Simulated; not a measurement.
```
! title: SnSe2 (P-3m1): band gap by G0W0 on HSE06
! method: G0W0 on HSE06, plane waves, PAW; PAW set soft_1 (and 1 further level or step)
! program: unnamed code
! settings of one run: cutoff 420 eV, 6×6×4 k-mesh, PAW set soft 1, empty bands 230, screening cutoff 120 eV, screening contour deformation, QP bands (v2, c2)
! cost: 2 runs, 88 s in all on 1 × NVIDIA H100 80GB HBM3 (shared by 6 runs) with 3 threads of AMD EPYC 7R13 (Zen 3), shared host (the runs of this entry)
! notes: In doubt: masses and optical values from hybrid runs of this build are listed as unsure (in some of the runs), which bears on the screening that GW takes from such a start. Geometry: measured cell, ions relaxed with PBE. Limits: no spin-orbit coupling. The differences hold parts that these runs do not separate: finite bands, cutoffs and mesh, points of the zone that were not corrected, the start of G0W0, spin-orbit coupling missing from it, static nuclei, no electron-hole attraction, and what each experiment reads as the gap. How much each gives is not known from the steps shown.
! HSE06 gap over mesh and listed points: 1.166 eV, from k = (0.083, 0.083, 0.000) to k = (0.500, 0.000, 0.350)
! G0W0@HSE06 gap over 19 of 24 irreducible mesh points: 1.486 eV, from k = (0.000, 0.167, -0.250) to k = (0.000, -0.500, -0.500)
! GW settings: 6×6×4 mesh, 230 empty bands, screening to 120 eV, PAW set soft_1 files
! known limits: finite bands, screening cutoff and k mesh; no spin-orbit coupling in G0W0
CELL_PARAMETERS angstrom
3.81100 0.00000 0.00000
-1.90550 3.30042 0.00000
0.00000 0.00000 6.13600
ATOMIC_POSITIONS crystal
Sn 0.00000 0.00000 0.00000
Se 0.33333 0.66667 0.26144
Se 0.66667 0.33333 0.73856
```

[Paths, hosts, dates, memory and timing lines, banners, echoed tables and standing remarks are left out of the program output.]

[Logs are printed without paths, hosts, clocks, repeated set-up lines and the standing remarks that a program may print on its own settings, such as how far it seeks lower states.]

[Runs of the session that timed out or met a known fault of the program may be left out.]

[Cells called generated may have been cut or substituted from an entry of the Crystallography Open Database or the Materials Project.]

[Hosts, paths, dates, database ids (printed as entryN), source tags and the programs' standing remarks are cut or masked in the printed files.]
